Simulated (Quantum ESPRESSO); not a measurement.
Consider GeSe (Fm-3m).

```xyz
2
Lattice="0.0000 2.8085 2.8085 2.8085 0.0000 2.8085 2.8085 2.8085 0.0000" Properties=species:S:1:pos:R:3 pbc="T T T"
Se    2.8085    2.8085    2.8085
Ge    0.0000    0.0000    0.0000
```

Absorber: atom 2, with 6 Se at 2.81 Å (octahedral, site symmetry m-3m). Method: Quantum ESPRESSO XSpectra, LDA, excited-electron core hole (neutral cell), 8-atom cell with 5.6 Å between holes, 4×4×4 k points, dipole transitions, Lorentzian half width 0.98 eV up to 4 eV, rising linearly to 1.75 eV at 25 eV (not a setting of the program: the run's 0.4 eV curve was folded afterwards with a further Lorentzian).

Q: Where do the maxima of the Ge K edge fall?

Main maxima up to 30 eV above the zero (height): 1.6 eV (2.12), 3.3 eV (1.98), 11.9 eV (0.89) and 17.8 eV (0.90). A K edge sees empty p states on the absorber. 

The Ge K spectrum (energy from the energy zero of the input (xe0, at the border of filled and empty states); intensity scaled to a mean of 1 over the first 20 eV; folded afterwards to Lorentzian half width 0.98 eV up to 4 eV, rising linearly to 1.75 eV at 25 eV; the points at xe0, where the cut of filled states can leave a spike, are interpolated):

| E (eV) | intensity |
| --- | --- |
| -2.00 | 0.28 |
| -1.25 | 0.44 |
| -0.50 | 0.75 |
| 0.25 | 1.21 |
| 1.00 | 1.82 |
| 1.75 | 2.10 |
| 2.50 | 1.88 |
| 3.25 | 1.97 |
| 4.00 | 1.75 |
| 4.75 | 1.27 |
| 5.50 | 0.88 |
| 6.25 | 0.67 |
| 7.00 | 0.60 |
| 7.75 | 0.56 |
| 8.50 | 0.52 |
| 9.25 | 0.56 |
| 10.00 | 0.68 |
| 10.75 | 0.78 |
| 11.50 | 0.87 |
| 12.25 | 0.87 |
| 13.00 | 0.76 |
| 13.75 | 0.72 |
| 14.50 | 0.74 |
| 15.25 | 0.74 |
| 16.00 | 0.76 |
| 16.75 | 0.84 |
| 17.50 | 0.89 |
| 18.25 | 0.89 |
| 19.00 | 0.85 |
| 19.75 | 0.80 |
| 20.50 | 0.77 |
| 21.25 | 0.76 |
| 22.00 | 0.76 |
| 22.75 | 0.76 |
| 23.50 | 0.76 |
| 24.25 | 0.77 |
| 25.00 | 0.77 |
| 25.75 | 0.77 |
| 26.50 | 0.77 |
| 27.25 | 0.75 |
| 28.00 | 0.72 |
| 28.75 | 0.72 |
| 29.50 | 0.76 |
| 30.25 | 0.83 |
| 31.00 | 0.86 |
| 31.75 | 0.86 |

The unit cell's mesh shows no gap over 0.35 eV. That is right for a metallic compound; for a small-gap or correlated insulator it would be the fault of the functional or of the assumed magnetic order, and the hole would be screened too well. The holes are only 5.6 Å apart, so the shape is probably not converged with cell size; no larger cell was run here. The structure is a computed Materials Project entry and may be a hypothetical form.

Run times and hardware (LDA, GeSe, cutoff 40 Ry), all on 4 MPI ranks of Intel Xeon Platinum 8488C (Sapphire Rapids), shared host:

| program | run | atoms | k-mesh | core hole | wall time |
| --- | --- | --- | --- | --- | --- |
| Quantum ESPRESSO's pw.x | SCF | 2 | 8×8×8 | – | 2.1 s |
| Quantum ESPRESSO's pw.x | SCF | 8 | 5×5×5 | XCH | 5.9 s |
| Quantum ESPRESSO's xspectra.x | absorption spectrum | 8 | 4×4×4 | XCH | 13 s |

Each time is that of one step. Some steps read the files of earlier runs, which need not all be listed here.

[Banner, clock and machine lines of the logs are left out without a mark of their own.]

[Logs are printed without paths, hosts, clocks, repeated set-up lines and the standing remarks that a program may print on its own settings, such as how far it seeks lower states.]

[Hosts, paths, dates, database ids (printed as entryN), source tags and the programs' standing remarks are cut or masked in the printed files.]

[Lists of maxima count a maximum above −3 eV only where it reaches 4 % of the highest in the window and stands out from its surroundings by 2 % of it (1.5 % where it reaches 55 %); shoulders and weaker maxima are passed over, and of the rest the first, up to two pre-edge ones and the few strongest are named.]

[This study's Quantum ESPRESSO runs used version 7.5.]
